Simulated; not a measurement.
# KZnF3 (Pm-3m): V_K, q = 0, part 2 of 3

One charge state (0) of a vacancy in KZnF3 (Pm-3m), run in a cell of 40 host atoms with 1 K taken out.

Plane-wave PAW DFT, PBEsol; relaxation and single points of a defect supercell.

So far. Step 2 (Relaxation, PBEsol): After 60 cycles the residual stands at 0.87, against 0.57 at cycle 31 and a least value of 0.096. The cap of 60 cycles in the input ended the loop.

**3. Geometry**

Level of this step: plane-wave PAW DFT, PBEsol; relaxation of all atoms of a defect supercell.

Each atom starts 0.05 Å or so off its site in a random direction: a symmetric start keeps its symmetry, and would miss off-centre moves and Jahn–Teller distortions. Forces are taken at the zone centre alone. The electron count is odd, so at least one spin is unpaired; this run locks the moment at 1 μB.

Run again with a Fermi–Dirac width of 0.01 eV in place of fixed occupations.

q0_M1.relax_smeared/input.yaml reads:

```yaml
crystal:
  lattice:
    - [4.0519145, 0.0, 0.0]
    - [0.0, 4.0519145, 0.0]
    - [0.0, 0.0, 4.0519145]
  atoms:
    - { symbol: K, position: [0.0, 0.0, 0.0] }
    - { symbol: Zn, position: [0.5, 0.5, 0.5] }
    - { symbol: F, position: [0.0, 0.5, 0.5] }
    - { symbol: F, position: [0.5, 0.0, 0.5] }
    - { symbol: F, position: [0.5, 0.5, 0.0] }
  supercell: [2, 2, 2]
  defects: [{ vacancy: 35 }]
basis:
  ecutwfc: 420
  xc_grid: 2
hamiltonian:
  xc: pbesol
kpoints:
  mp_grid: { grid: [1, 1, 1] }
magnetization:
  spin_polarized: true
  initial_magnetization: 1
  spin_locking: { lock_magnetization: hard }
scf:
  occupations: { method: fermi_dirac, width: 0.01 }
  max_iter: 60
output:
  forces: true
  charged_corrections: { epsilon: 2.43, static_epsilon: 9.94 }
relax:
  f_tol: 0.02
  max_steps: 80
  random_displacement: { amplitude: 0.05, seed: 5016 }
checkpoint:
  write: "../q0_M1.relax_smeared.run"
  compress: false
  write_wavefunctions: true
  write_every: 100000
```

On the command line:

```console
$ dft run input.yaml --threads 2 --pin off --max-ram 3768MiB --backend cpu --events-out ev --progress --plain --runs-dir out
```

Numbers of over 12 decimals in the logs are rounded to 6 here.

What it wrote:

```text
[...]
Crystal: 39 atoms, lattice volume = 532.195 Å³
Basis set: ecut = 420 eV, 10395 PW (Γ), exchange–correlation on 120×120×120 points (8 copies of the dense FFT grid, shifted against one another)
Bands: 203, of which v1, the nominal top of the filled ones, is band 164 counted from 1 (163 counted from 0)
Symmetry: 1 space group operations
k-points: 1
[...]
Starting moments: Σ|m| = 1 μB on 39 of 39 sites
[...]
SCF iter   1: F=—  HF=-56146.768403 eV  |F-HF|=—  |Δ(HF+E_count)|=         —  Δρ=9.58e-2 (↑8.98e-2 ↓9.58e-2)  dr2=1.39e2  dr2_m=5.35e-1  M=1.000 μB ∫|m|=1.070 μB  β_m=0.30  ethr=3.10e-3  ⟨swp⟩=7.0  Hψ=1696  notcnv=0  defer=52
[...]
SCF iter  36: F=-56099.386901 eV  HF=-56099.386901 eV  |F-HF|=7.97e-8  |Δ(HF+E_count)|=   1.19e-7  Δρ=5.12e-6 (↑2.03e-6 ↓5.12e-6)  dr2=2.64e-7  dr2_m=3.31e-8  M=1.000 μB ∫|m|=1.113 μB  ethr=7.60e-10  ⟨swp⟩=2.0  Hψ=738  notcnv=0
SCF 1 converged in 36 iterations: F = -56099.386901 eV  dr2 = 2.64e-7
[...]
relax step   1: F+E_penalty+E_count = -56099.38690103 eV  Δ(F+E_penalty+E_count) = +0.000e0 eV  max|allowed force component| = 7.283e-1 eV/Å  Δτ_max = 0.0000 Å  (36 SCF iters, dr2 threshold 1.00e-5 eV, accepted)
[... the SCF cycles and remarks between the steps are left out from here to the last step ...]
relax step   2: F+E_penalty+E_count = -56099.65326269 eV  Δ(F+E_penalty+E_count) = -2.664e-1 eV  max|allowed force component| = 4.149e-1 eV/Å  Δτ_max = 0.1319 Å  (23 SCF iters, dr2 threshold 3.32e-5 eV, accepted)
relax step   3: F+E_penalty+E_count = -56099.76550887 eV  Δ(F+E_penalty+E_count) = -1.122e-1 eV  max|allowed force component| = 8.039e-3 eV/Å  Δτ_max = 0.0846 Å  (25 SCF iters, dr2 threshold 1.08e-5 eV, accepted)
iter 1 solved again at ethr=6.97e-11 eV; its pass at ethr=3.10e-3 eV (dr2=2.28e-7 eV) is discarded
[...]
SCF iter   7: F=-56099.765509 eV  HF=-56099.765509 eV  |F-HF|=6.11e-10  |Δ(HF+E_count)|=  8.80e-10  Δρ=5.14e-7 (↑3.91e-7 ↓5.14e-7)  dr2=3.85e-9  dr2_m=2.19e-10  M=1.000 μB ∫|m|=1.114 μB  ethr=5.91e-12  ⟨swp⟩=1.0  Hψ=750  notcnv=0
SCF 4 converged in 7 iterations: F = -56099.765509 eV  dr2 = 3.85e-9
relax step   4: F+E_penalty+E_count = -56099.76550902 eV  Δ(F+E_penalty+E_count) = -1.513e-7 eV  max|allowed force component| = 8.051e-3 eV/Å  Δτ_max = 0.0000 Å  (7 SCF iters, accepted)
NSCF: frozen V_eff on 1 k-points
the band table was solved once a step of the walk had ended and its energy, with any forces and stress, was formed, with the checks that follow a solve (1744 applications of the Hamiltonian). They found nothing against the state; [...]
SCF converged after 7 iterations
Stability checked in part: among states of this total moment the steps that led to this state did not find it unstable. No probe was made; neither looks for a lower state of another moment (fixed_total_moment; see scf.lower_state_search)
Magnetization: 1.0000 μB (164.0000 up, 163.0000 down)
Absolute magnetization: 1.1176 μB (∫|ρ↑−ρ↓|, with the PAW one-centre terms)
[...]
Per-site moments (μB) at R_I (Å): [(-0.000294668, 1.174276), (0.050567, 0.828359), (0.028076, 0.844426), [... 36 left out ...]
Free energy (F): -56099.765509 eV
[...]
Internal energy: -56099.740559 eV  (E = F + TS)
E sigma→0 (E₀):  -56099.753034 eV
Entropy (-TS):   -0.024950 eV (-0.640 meV/atom)
Fermi energy:    3.279360 (↑ 5.170342, ↓ 3.279360) eV
[...]
--- Forces (eV/Å), atoms counted from 1 ---
  atom   1  K     -0.00230060    -0.00024052     0.00526163
  atom   2  Zn    -0.00195582    -0.00333444    -0.00027555
  atom   3  F      0.00115862     0.00593410     0.00433447
  atom   4  F     -0.00359587    -0.00009765    -0.00108650
  atom   5  F      0.00098226     0.00266060    -0.00771827
  atom   6  K      0.00804870    -0.00277739    -0.00591764
  atom   7  Zn     0.00107828     0.00054591     0.00387188
  atom   8  F     -0.00023079     0.00504908    -0.00070501
  atom   9  F      0.00038045     0.00190233    -0.00245799
  atom  10  F      0.00008424    -0.00305940    -0.00027781
  atom  11  K     -0.00178055     0.00027489     0.00228748
  atom  12  Zn     0.00266841     0.00298996     0.00190061
  atom  13  F      0.00151170    -0.00139784     0.00647620
  atom  14  F     -0.00475784    -0.00205373    -0.00625323
  atom  15  F     -0.00424010    -0.00212378     0.00789980
  atom  16  K      0.00136491    -0.00008582     0.00019445
  atom  17  Zn    -0.00159816     0.00478808    -0.00065231
  atom  18  F     -0.00142311    -0.00432931    -0.00125328
  atom  19  F      0.00203803    -0.00065177     0.00199682
  atom  20  F      0.00106218    -0.00162998    -0.00790022
  atom  21  K      0.00163273     0.00221041     0.00243514
  atom  22  Zn     0.00383471     0.00224147     0.00130509
  atom  23  F      0.00033303    -0.00478171    -0.00706198
  atom  24  F     -0.00331527    -0.00286447     0.00075387
  atom  25  F     -0.00073981    -0.00124797    -0.00619867
  atom  26  K     -0.00637033     0.00106107    -0.00052807
  atom  27  Zn     0.00244785    -0.00134142     0.00579294
  atom  28  F     -0.00096423     0.00457004    -0.00064876
  atom  29  F     -0.00067009     0.00124173    -0.00373502
  atom  30  F      0.00449474    -0.00539837    -0.00099670
  atom  31  K      0.00057764    -0.00109666    -0.00000735
  atom  32  Zn     0.00472478     0.00078018    -0.00113741
  atom  33  F     -0.00285404     0.00070479    -0.00265075
  atom  34  F      0.00142458     0.00428736     0.00174748
  atom  35  F      0.00173903     0.00169767     0.00441857
  atom  36  Zn     0.00057088    -0.00009436     0.00208850
  atom  37  F      0.00069158    -0.00282501     0.00581678
  atom  38  F     -0.00381478    -0.00276387     0.00138567
  atom  39  F     -0.00233079     0.00120141    -0.00261012
  max |Σ_I F_I| component: 1.05e-4 eV/Å
--- Band table (eV) ---
[...]
--- Relaxed structure (4 steps of the walk, 4 accepted, 0 SCFs on fresh bases) ---
  F+E_penalty+E_count = -56099.76550902 eV   max|allowed force component| = 8.051e-3 eV/Å
  atoms:
    - { symbol: K, position: [0.000522, -0.000797, 0.000123] }
    - { symbol: Zn, position: [0.252893, 0.251763, 0.253147] }
    - { symbol: F, position: [0.000344, 0.247878, 0.249354] }
    - { symbol: F, position: [0.249943, -0.000862, 0.249625] }
    - { symbol: F, position: [0.249569, 0.248407, 0.000739] }
    - { symbol: K, position: [-7.645457338294488e-5, -0.000529, 0.500794] }
    - { symbol: Zn, position: [0.252820, 0.251606, 0.747969] }
    - { symbol: F, position: [0.000282, 0.247813, 0.751512] }
    - { symbol: F, position: [0.249618, -0.000816, 0.751600] }
    - { symbol: F, position: [0.242510, 0.241682, 0.500525] }
    - { symbol: K, position: [0.000500, 0.499133, 0.000316] }
    - { symbol: Zn, position: [0.252854, 0.746728, 0.252975] }
    - { symbol: F, position: [0.000357, 0.750293, 0.248271] }
    - { symbol: F, position: [0.242795, 0.499329, 0.243407] }
    - { symbol: F, position: [0.250632, 0.749896, 0.000229] }
    - { symbol: K, position: [0.000227, 0.499224, 0.500376] }
    - { symbol: Zn, position: [0.252938, 0.746561, 0.747809] }
    - { symbol: F, position: [0.000424, 0.750462, 0.752077] }
    - { symbol: F, position: [0.242469, 0.499066, 0.757840] }
    - { symbol: F, position: [0.241854, 0.756962, 0.500535] }
    - { symbol: K, position: [0.500254, -0.001012, 0.000333] }
    - { symbol: Zn, position: [0.747763, 0.251684, 0.252908] }
    - { symbol: F, position: [0.500324, 0.242011, 0.243435] }
    - { symbol: F, position: [0.751186, -0.000771, 0.249558] }
    - { symbol: F, position: [0.751006, 0.248438, 0.000520] }
    - { symbol: K, position: [0.500685, -0.000905, 0.500461] }
    - { symbol: Zn, position: [0.747708, 0.251788, 0.747899] }
    - { symbol: F, position: [0.500296, 0.241511, 0.758101] }
    - { symbol: F, position: [0.751113, -0.000789, 0.751364] }
    - { symbol: F, position: [0.757729, 0.242000, 0.500447] }
    - { symbol: K, position: [0.500348, 0.499245, 0.000493] }
    - { symbol: Zn, position: [0.747841, 0.746628, 0.252815] }
    - { symbol: F, position: [0.500446, 0.756624, 0.243695] }
    - { symbol: F, position: [0.758131, 0.499131, 0.242687] }
    - { symbol: F, position: [0.750295, 0.749922, 0.000214] }
    - { symbol: Zn, position: [0.747893, 0.746668, 0.747776] }
    - { symbol: F, position: [0.500408, 0.756754, 0.756707] }
    - { symbol: F, position: [0.758387, 0.499226, 0.757854] }
    - { symbol: F, position: [0.758933, 0.756642, 0.500337] }
```

It took 83 s on 2 threads of Arm Neoverse V2, shared host; peak memory 0.96 GiB.

Step by step:

| step | energy less that of the first step (eV) | largest force component (eV/Å) |
| --- | --- | --- |
| 1 | 0.0000 | 0.7283 |
| 2 | -0.2664 | 0.4149 |
| 3 | -0.3786 | 0.0080 |
| 4 | -0.3786 | 0.0081 |

The atoms that moved most (Å, from the sites as typed, ahead of the random displacement, the mean shift of all atoms taken out):

| atom | dx | dy | dz | length |
| --- | --- | --- | --- | --- |
| F20 | -0.069 | 0.063 | 0.001 | 0.093 |
| F39 | 0.069 | 0.060 | -0.001 | 0.092 |
| F34 | 0.063 | -0.001 | -0.063 | 0.089 |
| F38 | 0.065 | 0.000 | 0.060 | 0.089 |
| F10 | -0.064 | -0.061 | 0.001 | 0.088 |
| F28 | -0.001 | -0.062 | 0.062 | 0.088 |
| F19 | -0.064 | -0.001 | 0.060 | 0.088 |
| F14 | -0.061 | 0.001 | -0.057 | 0.084 |

The relaxed structure:

```xyz
39
Lattice="8.1038 0.0000 0.0000 0.0000 8.1038 0.0000 0.0000 0.0000 8.1038" Properties=species:S:1:pos:R:3 pbc="T T T"
K     0.0042   -0.0065    0.0010
Zn    2.0494    2.0402    2.0515
F     0.0028    2.0088    2.0207
F     2.0255   -0.0070    2.0229
F     2.0225    2.0131    0.0060
K    -0.0006   -0.0043    4.0583
Zn    2.0488    2.0390    6.0614
F     0.0023    2.0082    6.0901
F     2.0229   -0.0066    6.0908
F     1.9653    1.9585    4.0562
K     0.0040    4.0449    0.0026
Zn    2.0491    6.0514    2.0501
F     0.0029    6.0802    2.0119
F     1.9676    4.0465    1.9725
F     2.0311    6.0770    0.0019
K     0.0018    4.0456    4.0550
Zn    2.0498    6.0500    6.0601
F     0.0034    6.0816    6.0947
F     1.9649    4.0443    6.1414
F     1.9599    6.1343    4.0562
K     4.0540   -0.0082    0.0027
Zn    6.0597    2.0396    2.0495
F     4.0545    1.9612    1.9728
F     6.0875   -0.0063    2.0224
F     6.0860    2.0133    0.0042
K     4.0575   -0.0073    4.0556
Zn    6.0593    2.0404    6.0608
F     4.0543    1.9572    6.1435
F     6.0869   -0.0064    6.0889
F     6.1405    1.9611    4.0555
K     4.0547    4.0458    0.0040
Zn    6.0604    6.0505    2.0488
F     4.0555    6.1315    1.9749
F     6.1438    4.0449    1.9667
F     6.0803    6.0772    0.0017
Zn    6.0608    6.0509    6.0598
F     4.0552    6.1326    6.1322
F     6.1458    4.0456    6.1415
F     6.1503    6.1317    4.0546
```

The largest force component ends at 0.0081 eV/Å, within the tolerance of 0.02 eV/Å. The energy fell by 0.38 eV, counted from the randomly displaced start.

The atoms nearest to the centre after the run:

| atom | distance (Å) |
| --- | --- |
| F33 | 2.939 |
| F37 | 2.942 |
| F14 | 2.944 |
| F23 | 2.949 |
| F20 | 2.952 |
| F19 | 2.953 |
| F34 | 2.954 |
| F39 | 2.954 |
| F30 | 2.955 |
| F10 | 2.956 |
| F38 | 2.958 |
| F28 | 2.960 |

[end of part 2 of 3]

[Logs are printed without paths, hosts, clocks, repeated set-up lines and the standing remarks that a program may print on its own settings, such as how far it seeks lower states.]

[Hosts, paths, dates, database ids (printed as entryN), source tags and the programs' standing remarks are cut or masked in the printed files.]

[A defect's name tells the site on which it was built; relaxed atoms can leave that site.]

[For some hosts the program warned that the k-mesh of the response run may be too coarse for force constants and the static dielectric constant; such warnings are not shown here.]
